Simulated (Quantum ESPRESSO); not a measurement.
# ZrMnP: which magnetic order is lowest, part 2 of 2

Aim: find out which collinear order of ZrMnP costs least.

Quantum ESPRESSO 7.5; LDA; plane waves with GBRV 1.5 LDA potentials, no spin-orbit coupling.

So far, absolute magnetization (μB): step 2 (run 1 (ferro ++++)) 8.54.

## 3. Run 2 (antiferro +−−+)

pw.in reads:

```
&CONTROL
  calculation = 'scf'
  prefix = 'pwscf'
  outdir = './tmp'
  pseudo_dir = './pseudo'
  disk_io = 'nowf'
/
&SYSTEM
  ibrav = 0
  celldm(1) = 8
  nat = 12
  ntyp = 4
  ecutwfc = 40
  ecutrho = 280
  nbnd = 81
  occupations = 'smearing'
  smearing = 'fd'
  degauss = 0.00734986
  nspin = 2
  starting_magnetization(1) = 0
  starting_magnetization(2) = 0.2333
  starting_magnetization(3) = -0.2333
  starting_magnetization(4) = 0
/
&ELECTRONS
  conv_thr = 2.4d-08
  electron_maxstep = 150
  mixing_beta = 0.3
/
ATOMIC_SPECIES
Zr     91.2240 zr_lda_v1.uspp.F.UPF
Mn1    54.9380 mn_lda_v1.5.uspp.F.UPF
Mn2    54.9380 mn_lda_v1.5.uspp.F.UPF
P      30.9738 p_lda_v1.5.uspp.F.UPF
CELL_PARAMETERS alat
   1.5232228394710    0.0000000000000    0.0000000000000
   0.0000000000000    0.8578013034148    0.0000000000000
   0.0000000000000    0.0000000000000    1.7923418738479
ATOMIC_POSITIONS crystal
Zr      0.0329961200    0.2500000000    0.3238858900
Zr      0.5329961200    0.2500000000    0.1761141100
Zr      0.4670038800    0.7500000000    0.8238858900
Zr      0.9670038800    0.7500000000    0.6761141100
Mn1     0.8652108400    0.7500000000    0.0599014500
Mn2     0.6347891600    0.2500000000    0.5599014500
Mn2     0.3652108400    0.7500000000    0.4400985500
Mn1     0.1347891600    0.2500000000    0.9400985500
P       0.7651463200    0.2500000000    0.8722521600
P       0.2651463100    0.2500000000    0.6277478400
P       0.2348536800    0.7500000000    0.1277478400
P       0.7348536800    0.7500000000    0.3722521600
K_POINTS automatic
4 8 4 0 0 0
```

The run is started by

```bash
$ OMP_NUM_THREADS=1 mpirun -n 4 pw.x -nk 4 -in pw.in > pw.out
```

Log:

```text
[banner, memory and clock lines left out]
Program PWSCF v.7.5 starts

     Message from routine setup:
     using ibrav=0 with symmetry is DISCOURAGED, use correct ibrav instead

     bravais-lattice index     =            0
     lattice parameter (alat)  =       8.0000  a.u.
     unit-cell volume          =    1199.0601 (a.u.)^3
     number of atoms/cell      =           12
     number of atomic types    =            4
     number of electrons       =       128.00
     number of Kohn-Sham states=           81
     kinetic-energy cutoff     =      40.0000  Ry
     charge density cutoff     =     280.0000  Ry
     scf convergence threshold =      2.4E-08
     mixing beta               =       0.3000
     number of iterations used =            8  plain     mixing
     Exchange-correlation=  SLA  PZ   NOGX NOGC
                           (   1   1   0   0   0   0   0)

     celldm(1)=   8.000000  celldm(2)=   0.000000  celldm(3)=   0.000000
     celldm(4)=   0.000000  celldm(5)=   0.000000  celldm(6)=   0.000000

     crystal axes: (cart. coord. in units of alat)
               a(1) = (   1.523223   0.000000   0.000000 )
               a(2) = (   0.000000   0.857801   0.000000 )
               a(3) = (   0.000000   0.000000   1.792342 )

     reciprocal axes: (cart. coord. in units 2 pi/alat)
               b(1) = (  0.656503  0.000000  0.000000 )
               b(2) = (  0.000000  1.165771  0.000000 )
               b(3) = (  0.000000  0.000000  0.557929 )

     PseudoPot. # 1 for Zr read from file:
     zr_lda_v1.uspp.F.UPF
     Pseudo is Ultrasoft + core correction, Zval = 12.0

     PseudoPot. # 2 for Mn read from file:
     mn_lda_v1.5.uspp.F.UPF
     Pseudo is Ultrasoft + core correction, Zval = 15.0

     PseudoPot. # 3 for Mn read from file:
     mn_lda_v1.5.uspp.F.UPF
     Pseudo is Ultrasoft + core correction, Zval = 15.0

     PseudoPot. # 4 for P  read from file:
     p_lda_v1.5.uspp.F.UPF
     Pseudo is Ultrasoft + core correction, Zval =  5.0

     atomic species   valence    mass     pseudopotential
     Zr               12.00    91.22400     Zr( 1.00)
     Mn1              15.00    54.93800     Mn( 1.00)
     Mn2              15.00    54.93800     Mn( 1.00)
     P                 5.00    30.97380     P ( 1.00)

     Starting magnetic structure
     atomic species   magnetization
     Zr              0.000
     Mn1             0.233
     Mn2            -0.233
     P               0.000

      4 Sym. Ops., with inversion, found ( 2 have fractional translation)

   Cartesian axes

     site n.     atom                  positions (alat units)
         1        Zr     tau(   1) = (   0.0502604   0.2144503   0.5805142  )
         2        Zr     tau(   2) = (   0.8118719   0.2144503   0.3156567  )
         3        Zr     tau(   3) = (   0.7113510   0.6433510   1.4766852  )
         4        Zr     tau(   4) = (   1.4729624   0.6433510   1.2118276  )
         5        Mn1    tau(   5) = (   1.3179089   0.6433510   0.1073639  )
         6        Mn2    tau(   6) = (   0.9669253   0.2144503   1.0035348  )
         7        Mn2    tau(   7) = (   0.5562975   0.6433510   0.7888071  )
         8        Mn1    tau(   8) = (   0.2053139   0.2144503   1.6849780  )
         9        P      tau(   9) = (   1.1654884   0.2144503   1.5633741  )
        10        P      tau(  10) = (   0.4038769   0.2144503   1.1251387  )
        11        P      tau(  11) = (   0.3577345   0.6433510   0.2289678  )
        12        P      tau(  12) = (   1.1193459   0.6433510   0.6672031  )

     number of k points=    50  Fermi-Dirac smearing, width (Ry)=  0.0073
                       cart. coord. in units 2pi/alat
        k(    1) = (   0.0000000   0.0000000   0.0000000), wk =   0.0078125
        k(    2) = (   0.0000000   0.0000000   0.1394823), wk =   0.0156250
        k(    3) = (   0.0000000   0.0000000  -0.2789646), wk =   0.0078125
        k(    4) = (   0.0000000   0.1457214   0.0000000), wk =   0.0156250
        k(    5) = (   0.0000000   0.1457214   0.1394823), wk =   0.0312500
        [... 45 further k-points ...]

     Dense  grid:    94913 G-vectors     FFT dimensions: (  72,  40,  80)

     Smooth grid:    40947 G-vectors     FFT dimensions: (  50,  30,  60)

     Check: negative core charge=   -0.000029
     Generating pointlists ...
     new r_m :   0.2601 (alat units)  2.0811 (a.u.) for type    1
     new r_m :   0.2335 (alat units)  1.8677 (a.u.) for type    2
     new r_m :   0.2335 (alat units)  1.8677 (a.u.) for type    3
     new r_m :   0.2335 (alat units)  1.8677 (a.u.) for type    4

     Initial potential from superposition of free atoms

     starting charge     125.9920, renormalised to     128.0000

     negative rho (up, down):  1.206E-01 1.206E-01
     Starting wfcs are  120 randomized atomic wfcs

     Self-consistent Calculation

     iteration #  1     ecut=    40.00 Ry     beta= 0.30
     Davidson diagonalization with overlap
     ethr =  1.00E-02,  avg # of iterations =  2.0

     negative rho (up, down):  1.200E-01 1.200E-01

     total energy              =   -1304.66296783 Ry
     estimated scf accuracy    <       2.17484806 Ry

     total magnetization       =    -0.00 Bohr mag/cell
     absolute magnetization    =    10.08 Bohr mag/cell

     iteration #  2     ecut=    40.00 Ry     beta= 0.30
     Davidson diagonalization with overlap
     ethr =  1.70E-03,  avg # of iterations =  4.2

     negative rho (up, down):  1.203E-01 1.203E-01

     total energy              =   -1304.66069611 Ry
     estimated scf accuracy    <       4.42065557 Ry

     total magnetization       =     0.00 Bohr mag/cell
     absolute magnetization    =     9.29 Bohr mag/cell

     [... further iterations left out ...]

     iteration # 18     ecut=    40.00 Ry     beta= 0.30
     Davidson diagonalization with overlap
     ethr =  8.18E-11,  avg # of iterations =  1.5

     negative rho (up, down):  1.214E-01 1.214E-01

     total energy              =   -1305.16702151 Ry
     estimated scf accuracy    <       0.00000002 Ry

     total magnetization       =    -0.00 Bohr mag/cell
     absolute magnetization    =     8.31 Bohr mag/cell

     iteration # 19     ecut=    40.00 Ry     beta= 0.30
     Davidson diagonalization with overlap
     ethr =  1.88E-11,  avg # of iterations =  2.9

     negative rho (up, down):  1.214E-01 1.214E-01

     Magnetic moment per site  (integrated on atomic sphere of radius R)
     atom   1 (R=0.260)  charge=  9.2605  magn= -0.0038
     atom   2 (R=0.260)  charge=  9.2605  magn=  0.0038
     atom   3 (R=0.260)  charge=  9.2605  magn=  0.0038
     atom   4 (R=0.260)  charge=  9.2605  magn= -0.0038
     atom   5 (R=0.233)  charge= 13.1536  magn=  1.8101
     atom   6 (R=0.233)  charge= 13.1536  magn= -1.8102
     atom   7 (R=0.233)  charge= 13.1536  magn= -1.8102
     atom   8 (R=0.233)  charge= 13.1536  magn=  1.8101
     atom   9 (R=0.233)  charge=  3.0452  magn=  0.0023
     atom  10 (R=0.233)  charge=  3.0452  magn= -0.0023
     atom  11 (R=0.233)  charge=  3.0452  magn=  0.0023
     atom  12 (R=0.233)  charge=  3.0452  magn= -0.0023

     End of self-consistent calculation

     Number of k-points >= 100: set verbosity='high' to print the bands.

     the Fermi energy is    15.8189 ev

!    total energy              =   -1305.16702151 Ry
     estimated scf accuracy    <          2.7E-09 Ry
     smearing contrib. (-TS)   =      -0.01937537 Ry
     internal energy E=F+TS    =   -1305.14764615 Ry

     The total energy is F=E-TS. E is the sum of the following terms:
     one-electron contribution =    -519.03437125 Ry
     hartree contribution      =     326.41551286 Ry
     xc contribution           =    -200.54741274 Ry
     ewald contribution        =    -911.98137502 Ry

     total magnetization       =    -0.00 Bohr mag/cell
     absolute magnetization    =     8.31 Bohr mag/cell

     convergence has been achieved in  19 iterations
```

The job ended after 7 min (4 MPI ranks of Arm Neoverse V2, shared host; peak memory 1.5 GiB).

Spin moment in the atom's sphere by atom:

```csv
atom,spin moment in the atom's sphere (μB)
Zr1,0.00
Zr2,0.00
Zr3,0.00
Zr4,0.00
Mn5,1.81
Mn6,-1.81
Mn7,-1.81
Mn8,1.81
P9,0.00
P10,0.00
P11,0.00
P12,0.00
```

Read from the output:

| Property | Result |
| --- | --- |
| smearing term TS | 0.2636 eV |
| magnetization | 0 μB |
| absolute magnetization | 8.306 μB |
| final state | antiferromagnetic |

## 4. Start 3: antiferro +−+−

Changes to pw.in since step 3:

```diff
@@ -45,4 +45,4 @@
 Mn2     0.6347891600    0.2500000000    0.5599014500
-Mn2     0.3652108400    0.7500000000    0.4400985500
-Mn1     0.1347891600    0.2500000000    0.9400985500
+Mn1     0.3652108400    0.7500000000    0.4400985500
+Mn2     0.1347891600    0.2500000000    0.9400985500
 P       0.7651463200    0.2500000000    0.8722521600
```

Log:

```text
     [... lines left out ...]
Program PWSCF v.7.5 starts
     [... lines left out ...]
     number of atoms/cell      =           12
     [... lines left out ...]
     number of electrons       =       128.00
     number of Kohn-Sham states=           81
     kinetic-energy cutoff     =      40.0000  Ry
     charge density cutoff     =     280.0000  Ry
     scf convergence threshold =      2.4E-08
     [... lines left out ...]
      4 Sym. Ops. (no inversion) found ( 3 have fractional translation)
     [... lines left out ...]
     number of k points=    45  Fermi-Dirac smearing, width (Ry)=  0.0073
     [... lines left out ...]
     iteration # 18     ecut=    40.00 Ry     beta= 0.30
     [... lines left out ...]
     Magnetic moment per site  (integrated on atomic sphere of radius R)
     atom   1 (R=0.260)  charge=  9.2623  magn= -0.0398
     atom   2 (R=0.260)  charge=  9.2623  magn= -0.0398
     atom   3 (R=0.260)  charge=  9.2623  magn=  0.0398
     atom   4 (R=0.260)  charge=  9.2623  magn=  0.0398
     atom   5 (R=0.233)  charge= 13.1521  magn=  1.5242
     atom   6 (R=0.233)  charge= 13.1520  magn= -1.5242
     atom   7 (R=0.233)  charge= 13.1521  magn=  1.5242
     atom   8 (R=0.233)  charge= 13.1520  magn= -1.5242
     atom   9 (R=0.233)  charge=  3.0442  magn=  0.0060
     atom  10 (R=0.233)  charge=  3.0442  magn=  0.0060
     atom  11 (R=0.233)  charge=  3.0442  magn= -0.0060
     atom  12 (R=0.233)  charge=  3.0442  magn= -0.0060
     [... lines left out ...]
     the Fermi energy is    15.8528 ev
!    total energy              =   -1305.13878510 Ry
     estimated scf accuracy    <       0.00000002 Ry
     smearing contrib. (-TS)   =      -0.03320358 Ry
     [... lines left out ...]
     total magnetization       =    -0.00 Bohr mag/cell
     absolute magnetization    =     7.15 Bohr mag/cell
     convergence has been achieved in  18 iterations
```

Run time: 6.4 min. Hardware: 4 MPI ranks; peak memory 1.4 GiB; 26 min of CPU time.

Spin moment in the atom's sphere by atom:

```csv
atom,spin moment in the atom's sphere (μB)
Zr1,-0.04
Zr2,-0.04
Zr3,0.04
Zr4,0.04
Mn5,1.52
Mn6,-1.52
Mn7,1.52
Mn8,-1.52
P9,0.01
P10,0.01
P11,-0.01
P12,-0.01
```

Read from the output:

```yaml
smearing_term_ts: 0.4518 eV
magnetization: 0 μB
absolute_magnetization: 7.15 μB
final_state: antiferromagnetic
```

## 5. The states side by side

An order is kept where moments of 0.15 μB or more survive with the typed signs; meshes match where a doubled cell samples the same k points as the first cell.

Orders:

```csv
start,final state,typed order kept,energy over the lowest (meV a seeded atom),largest site moment (μB),net moment (μB a cell of the first run),mesh matched,CPU time (s)
ferro ++++,ferromagnetic,yes,0,1.843,7.461,yes,1366
antiferro +--+,antiferromagnetic,yes,21.76,1.81,0,yes,1683
antiferro +-+-,antiferromagnetic,yes,117.8,1.524,0,yes,1539
```

## 6. Summary of results

| Quantity | Value |
| --- | --- |
| lowest state found | ferromagnetic (from ferro ++++) |
| largest site moment | 1.84 μB |
| next state with moments | antiferromagnetic, 21.8 meV a seeded atom higher |

The smearing terms TS of the orders run from 51 to 113 meV a seeded atom, so the differences would change at a smaller width: an order with a larger TS is lowered more by the smearing. Only these 3 starts were compared; other wavevectors, canted and longer-period orders were not. Energies are free energies at an electronic temperature of 1160 K, which lowers moments and differences where the moments are itinerant.

[Logs and program files are shortened in this print: banners, set-up blocks, solver, clock and traceback lines can be left out without a mark of their own.]

[Logs are printed without paths, hosts, clocks, repeated set-up lines and the standing remarks that a program may print on its own settings, such as how far it seeks lower states.]

[Hosts, paths, dates, database ids (printed as entryN), source tags and the programs' standing remarks are cut or masked in the printed files.]

[Where a cell is said to come from a database of computed structures, the database is the Materials Project.]
